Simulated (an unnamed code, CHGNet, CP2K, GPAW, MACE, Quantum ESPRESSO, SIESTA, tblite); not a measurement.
# GPAW runs on LaSb (Fm-3m) (64 atoms)

Aim: run LaSb (Fm-3m) (64 atoms) in GPAW and see how near its forces come to a plane-wave reference.

Method: the method is named at each step, in GPAW 26.7.0.

## 1. Starting point

The cell holds 64 atoms: 32 La and 32 Sb. Its edges and angles: a = 12.980 Å, b = 12.980 Å, c = 12.980 Å, α = 90.0°, β = 90.0°, γ = 90.0°. It derives from LaSb (Fm-3m), repeated 2×2×2. LaSb, space group Fm-3m, structure from the Crystallography Open Database, 2 x 2 x 2 conventional cells; every coordinate displaced by a Gaussian of 0.06 Å. Then every atom was moved at random, 0.05 Å r.m.s. a Cartesian component.

The yardstick, on the same geometry:

- method: Kohn-Sham DFT, PBE, PAW, plane waves (unnamed code); cutoff 420 eV, Γ point, fermi-dirac smearing of 0.05 eV; PAW set soft_2
- r.m.s. force component: 0.4425 eV/Å
- longest force: 1.712 eV/Å
- pressure: 2.239 GPa
- gap (highest filled to lowest empty level): 0.2935 eV
- SCF cycles: 11
- time: 69 s on 4 threads of Arm Neoverse V1, shared host
- CPU time: 4.3 min

## 2. PBE, plane waves 550 eV

Method: Kohn-Sham DFT, PBE, PAW, plane waves.

Contents of run.py:

```python
import numpy as np
from ase.io import read
from gpaw import GPAW, FermiDirac, PW
from ase.parallel import parprint as print

atoms = read("structure.xyz")
atoms.calc = GPAW(
    mode=PW(550),
    xc="PBE",
    kpts={"size": (1, 1, 1), "gamma": True},
    occupations=FermiDirac(0.05),
    maxiter=200,
    symmetry={"point_group": False},
    nbands=488,
    txt="gpaw.txt",
)
energy = atoms.get_potential_energy(force_consistent=True)
forces = atoms.get_forces()
print(f"energy {energy:.6f} eV")
print("forces (eV/A)")
for i, (a, f) in enumerate(zip(atoms, forces)):
    print(f"{i:4d} {a.symbol:2s} {f[0]:10.5f} {f[1]:10.5f} {f[2]:10.5f}")
stress = -atoms.get_stress(voigt=False) * 160.21766
print("stress (GPa, compression positive)")
for row in stress:
    print(" ".join(f"{x:10.4f}" for x in row))
print(f"Fermi level {atoms.calc.get_fermi_level():.4f} eV")
for k in range(len(atoms.calc.get_ibz_k_points())):
    for s in range(atoms.calc.get_number_of_spins()):
        e = atoms.calc.get_eigenvalues(kpt=k, spin=s)
        n = np.searchsorted(e, atoms.calc.get_fermi_level())
        print(f"k {k} spin {s} levels about the Fermi level:", np.round(e[max(n - 6, 0):n], 4).tolist(), "|", np.round(e[n:n + 6], 4).tolist())
```

Contents of structure.xyz:

```xyz
64
Lattice="12.98000 0.00000 0.00000 0.00000 12.98000 0.00000 0.00000 0.00000 12.98000" Properties=species:S:1:pos:R:3 pbc="T T T"
La 0.11280 12.97650 0.00350
La 12.96780 3.18296 3.23682
La 3.30873 12.92237 3.30964
La 3.34910 3.24747 0.07775
Sb 3.25824 0.08541 12.87577
Sb 0.00636 3.21216 12.95845
Sb 0.01973 0.07476 3.25227
Sb 3.20762 3.22358 3.26746
La 12.96170 12.88525 6.40083
La 12.96481 3.37986 9.70333
La 3.26551 12.92717 9.78562
La 3.21696 3.17634 6.42043
Sb 3.40517 12.90887 6.49818
Sb 12.86889 3.28485 6.39330
Sb 12.94651 12.95521 9.77173
Sb 3.22839 3.28225 9.68581
La 12.90848 6.49182 0.14382
La 0.05802 9.80964 3.45151
La 3.31626 6.48027 3.21424
La 3.33093 9.70216 0.01635
Sb 3.13662 6.43977 0.08035
Sb 0.14122 9.73176 0.20236
Sb 12.95586 6.42977 3.10832
Sb 3.27044 9.61831 3.27615
La 0.03141 6.45768 6.36293
La 12.97455 9.64829 9.80626
La 3.22579 6.37617 9.71722
La 3.21683 9.85571 6.54205
Sb 3.34482 6.39486 6.46144
Sb 0.03453 9.67373 6.46729
Sb 12.92471 6.48740 9.83118
Sb 3.24967 9.69256 9.64596
La 6.39745 0.04556 0.04206
La 6.37084 3.19996 3.17283
La 9.73837 0.00532 3.34611
La 9.69684 3.16258 0.13525
Sb 9.69243 12.89524 12.95819
Sb 6.59021 3.21800 12.90056
Sb 6.44769 12.90017 3.30055
Sb 9.61104 3.35260 3.14155
La 6.46326 0.19145 6.45872
La 6.46677 3.36143 9.61130
La 9.68412 0.13979 9.69749
La 9.77031 3.34066 6.63888
Sb 9.83663 0.03193 6.54633
Sb 6.43769 3.14596 6.51103
Sb 6.57424 12.86954 9.72877
Sb 9.77303 3.22060 9.79029
La 6.49260 6.55542 0.10202
La 6.57710 9.79575 3.30367
La 9.76797 6.52518 3.23903
La 9.65193 9.62934 0.06542
Sb 9.90413 6.53971 12.82956
Sb 6.59877 9.66854 12.95183
Sb 6.48779 6.61850 3.32366
Sb 9.78666 9.66608 3.23150
[... 4 atom lines left out ...]
Sb 9.66439 6.57048 6.44509
Sb 6.46365 9.61338 6.52946
Sb 6.28660 6.55853 9.71657
Sb 9.83326 9.73902 9.74616
```

On the command line:

```
OMP_NUM_THREADS=1 mpirun -np 4 gpaw python run.py > output.txt
```

The log of the run:

```text
energy -364.516156 eV
forces (eV/A)
   0 La   -0.78653   -0.07989    0.02696
   1 La   -0.15864    0.41757   -0.14880
   2 La   -0.35654   -0.07483   -0.39463
   3 La   -0.37339    0.08196   -0.30503
   4 Sb    0.02514   -0.43256    0.65885
   5 Sb    0.18931    0.05834   -0.02916
   6 Sb   -0.04573   -0.45009   -0.19857
   7 Sb   -0.14288   -0.00451   -0.25635
   8 La    0.43324    0.68636    0.58611
   9 La    0.21753   -0.73505   -0.02733
  10 La   -0.01601    0.26835   -0.54513
  11 La   -0.31152    0.09425    0.50270
  12 Sb   -0.71540    0.58282    0.16180
  13 Sb    0.54735   -0.42432    0.34929
  14 Sb    0.11561    0.05386   -0.18009
  15 Sb   -0.01808   -0.60472    0.04736
  16 La    0.74985   -0.01798   -1.21392
  17 La    0.03538   -0.28684   -1.16149
  18 La   -0.22899   -0.29502    0.44132
  19 La   -0.14149    0.08877    0.08297
  20 Sb    0.44878    0.21798   -0.53992
  21 Sb   -0.30237    0.02263   -0.37268
  22 Sb    0.24512    0.18368    1.27364
  23 Sb    0.09781    0.52951   -0.14541
[...]
56 La   -0.24238    0.24362   -0.20166
  57 La   -0.01898    0.33528   -0.73706
  58 La    0.24980    0.37807    0.38576
  59 La   -0.68420    0.46298    0.65278
  60 Sb    0.62409   -0.31228   -0.08508
  61 Sb    0.27436    0.34293    0.10555
  62 Sb    0.70232   -0.26791    0.39277
  63 Sb   -0.30904    0.07540   -0.26466
stress (GPa, compression positive)
    2.0602     0.0308     0.0169
    0.0308     2.1561     0.0185
    0.0169     0.0185     2.1340
Fermi level 7.5730 eV
k 0 spin 0 levels about the Fermi level: [7.2991, 7.3045, 7.3504, 7.3824, 7.4052, 7.4107] | [7.7136, 7.7377, 7.7565, 7.8639, 7.874, 7.8972]
```

gpaw.txt:

```text
Input parameters:
  mode=PW(ecut=550.0),
  kpts=MonkhorstPack(size=(1, 1, 1), gamma=True),
  maxiter=200,
  nbands=488,
  occupations=Occupations(name='fermi-dirac', width=0.05, fixmagmom=False),
  symmetry=Symmetry(point_group=False),
  xc=XC(name='PBE')
Diagonalizing LCAO Hamiltonian
Converting LCAO to pw mode
         .-----------------------Sb------.
        /|                               |
       / |             Sb                |
      /  |                               |
     /   |       La      Sb  Sb          Sb
    /    |                               |
   Sb    |     Sb  Sb  La      Sb      La|
  /      |                               |
 *       Sb  La  Sb  Sb      La      Sb  La
 |       |                               |
 |     Sb| Sb  La  La  Sb  Sb  La  La    |
 |       |                               |
 |   La  |   Sb  La  La  La  Sb          |
 |       |                               |
 |     La| La  Sb  Sb  La  La  Sb  Sb    |
[... lines left out ...]
  Converge bands: occupied
[... lines left out ...]
  Fermi-Dirac:
[... lines left out ...]
convergence criteria:
- Maximum [total energy] change in last 3 cyles: 0.0005 eV / valence electron
- Maximum integral of absolute [dens]ity change: 0.0001 electrons / valence electron
- Maximum integral of absolute [eigenst]ate change: 4e-08 eV^2 / valence electron
maximum number of iterations: 200
SCF iterations
|iter     |      energy | eigst |  dens |
|---------|-------------|-------|-------|
|iter:   1| -366.034505 | +0.74 |       |
|iter:   2| -366.667664 | -0.33 | -1.31 |
|iter:   3| -365.337337 | -0.21 | -1.38 |
|iter:   4| -365.101311 | -0.64 | -1.63 |
|iter:   5| -364.540901 | -1.17 | -1.74 |
|iter:   6| -365.044769 | -1.36 | -1.92 |
|iter:   7| -364.701034 | -1.44 | -2.06 |
|iter:   8| -364.463278 | -1.92 | -2.27 |
|iter:   9| -364.478187c| -2.38 | -2.70 |
|iter:  10| -364.456316c| -2.77 | -2.76 |
|iter:  11| -364.456048c| -3.16 | -3.07 |
[...]
|iter:  16| -364.457056c| -4.34 | -3.80 |
|iter:  17| -364.456948c| -4.62 | -3.99 |
|iter:  18| -364.457072c| -4.87 | -4.14c|
|iter:  19| -364.457035c| -5.12 | -4.52c|
|iter:  20| -364.457039c| -5.33 | -4.83c|
[...]
|iter:  28| -364.457040c| -7.07 | -5.91c|
|iter:  29| -364.457040c| -7.31 | -5.86c|
|iter:  30| -364.457038c| -7.49c| -6.12c|
Converged in 30 steps
Energy contributions relative to reference atoms: (reference = -13036629.791010)
Energy contributions:
  Kinetic:         458.965339
  Coulomb:        -403.410771
  Zero:            -10.270439
  External:          0.000000
  Xc:             -409.682048
  Entropy:          -0.118237
  Spinorbit:         0.000000
  ----------------------------
  Free energy:    -364.516156
  Extrapolated:   -364.457038
dipole moment: (172.927613, 102.707720, -421.535425)  # |e|*Ang
Fermi level: 7.573
Eigenvalues  # (at kpt = [0.000, 0.000, 0.000])
| band index |      eig [eV] | occ [0-2] |
|------------|---------------|-----------|
|          0 |       -25.133 |     2.000 |
|        ... |               |           |
|        408 |         7.267 |     1.996 |
|        409 |         7.280 |     1.994 |
[...]
|        ... |               |           |
[...]
Gap: 0.303 eV
Transition (v -> c):
  (s=0, k=0, n=415, [0.00, 0.00, 0.00]) -> (s=0, k=0, n=416, [0.00, 0.00, 0.00])
No difference between direct/indirect transitions
Stress tensor  # eV/Ang^3
|         x |         y |         z |
|-----------|-----------|-----------|
[...]
| -0.000192 | -0.013457 | -0.000116 |
| -0.000105 | -0.000116 | -0.013320 |
```

Banners, paths, timers and routine set-up lines are dropped from the logs unmarked, and long logs keep their key lines alone; longer cuts are marked.

Against the reference:

```
r.m.s. force component                           : 0.4418 eV/Å
r.m.s. difference of force components            : 1.192 meV/Å
longest difference of force vectors              : 5.893 meV/Å
force difference over r.m.s. force               : 0.2693 %
slope of forces against the reference's          : 0.9983
correlation of force components                  : 1
gap (highest filled to lowest empty level) : 0.3029 eV
gap difference                                   : 0.0094 eV
pressure                                         : 2.117 GPa
pressure difference                              : -0.1219 GPa
```

Length of the force difference by element (eV/Å):

```csv
element,atoms,mean,most
La,32,0.0021,0.0059
Sb,32,0.0015,0.0034
```

Levels nearest the highest filled one (eV from it): -0.11, -0.11, -0.06, -0.03, -0.01, 0.00, 0.30, 0.33, 0.35, 0.45, 0.46, 0.49.

A closer look about La33, picked at random: 9 atoms, nearest first, numbered in the order of the input, with positions taken from that point.

```csv
atom,x,y,z,distance (Å),bonds,Fx,Fy,Fz (eV/Å)
La33,0.00,0.00,0.00,0.00,6,0.44,-0.22,-0.19
Sb5,-3.14,0.04,-0.15,3.14,6,0.03,-0.43,0.66
Sb38,0.19,3.17,-0.12,3.18,6,-0.35,0.21,-0.10
Sb39,0.05,-0.13,3.26,3.26,6,0.41,0.46,-0.18
Sb37,3.29,-0.13,-0.06,3.30,6,0.31,0.05,0.11
Sb47,0.18,-0.16,-3.29,3.30,6,-0.58,0.33,0.10
Sb54,0.20,-3.36,-0.07,3.36,6,-0.60,0.39,0.49
La4,-3.05,3.20,0.04,4.42,6,-0.37,0.08,-0.31
La34,-0.03,3.15,3.13,4.44,6,0.54,0.39,0.26
```

Atoms are counted from 1 here, from 0 in the log.

Forces lie 0.27 % from the reference's.

## 3. PBE, LCAO sz(dzp), h 0.2 Å

Method: Kohn-Sham DFT, PBE, PAW, atomic orbitals (sz(dzp)).

run.py: that of step 2 with these lines changed.

```diff
@@ -2,4 +2,3 @@
 from ase.io import read
-from gpaw import GPAW, FermiDirac, PW
-from ase.parallel import parprint as print
+from gpaw import GPAW, FermiDirac
 
@@ -7,3 +6,5 @@
 atoms.calc = GPAW(
-    mode=PW(550),
+    mode="lcao",
+    basis="sz(dzp)",
+    h=0.2,
     xc="PBE",
@@ -13,3 +14,2 @@
     symmetry={"point_group": False},
-    nbands=488,
     txt="gpaw.txt",
@@ -22,6 +22,2 @@
     print(f"{i:4d} {a.symbol:2s} {f[0]:10.5f} {f[1]:10.5f} {f[2]:10.5f}")
-stress = -atoms.get_stress(voigt=False) * 160.21766
-print("stress (GPa, compression positive)")
-for row in stress:
-    print(" ".join(f"{x:10.4f}" for x in row))
 print(f"Fermi level {atoms.calc.get_fermi_level():.4f} eV")
```

structure.xyz is that of step 2.

On the command line:

```
OMP_NUM_THREADS=1 python run.py > output.txt
```

The log of the run:

```text
ValueError: invalid literal for int() with base 10: 'b'
```

gpaw.txt:

```text
Input parameters:
  mode=LCAO(),
  basis={'default': 'sz(dzp)'},
  h=0.2,
  kpts=MonkhorstPack(size=(1, 1, 1), gamma=True),
  maxiter=200,
  occupations=Occupations(name='fermi-dirac', width=0.05, fixmagmom=False),
  symmetry=Symmetry(point_group=False),
  xc=XC(name='PBE')
```

The program stopped at the start. Reason given: ValueError: invalid literal for int() with base 10: 'b'.

Further runs of this program without a result: GPAW PBE, LCAO dzp, h 0.2 Å (cut off at its time limit); GPAW PBE, LCAO szp(dzp), h 0.2 Å (stopped at the start).

## 4. Summary of results

| Item | Value |
| --- | --- |
| force difference from the reference | GPAW PBE, plane waves 550 eV, 0.27 % |

**Reading.** PBE on plane waves or a grid with other potentials, cutoffs or grids differs from the reference by 0.27 % (GPAW PBE, plane waves 550 eV) of the r.m.s. force; this holds the reference's own error, so differences of a few per cent don't tell which side is nearer the exact PBE result. PBE gaps agree with the reference's 0.293 eV within 0.010 eV. These are spacings on the run's k-points, which needn't hold the band edges. The reference's pressure of 2.2 GPa belongs to a cell and atoms that aren't relaxed at this level. The electronic-structure runs sample only Γ, in a cell whose shortest periodic width is 13 Å. Spin–orbit coupling is left out, which matters for the levels of the heavy elements.

[Also dropped from logs without a mark: logging warnings of Python, and SIESTA's first energy breakdown and zero terms.]

[Logs are printed without paths, hosts, clocks, repeated set-up lines and the standing remarks that a program may print on its own settings, such as how far it seeks lower states.]

[Hosts, paths, dates, database ids (printed as entryN), source tags and the programs' standing remarks are cut or masked in the printed files.]

[This study's Quantum ESPRESSO runs used version 7.5.]
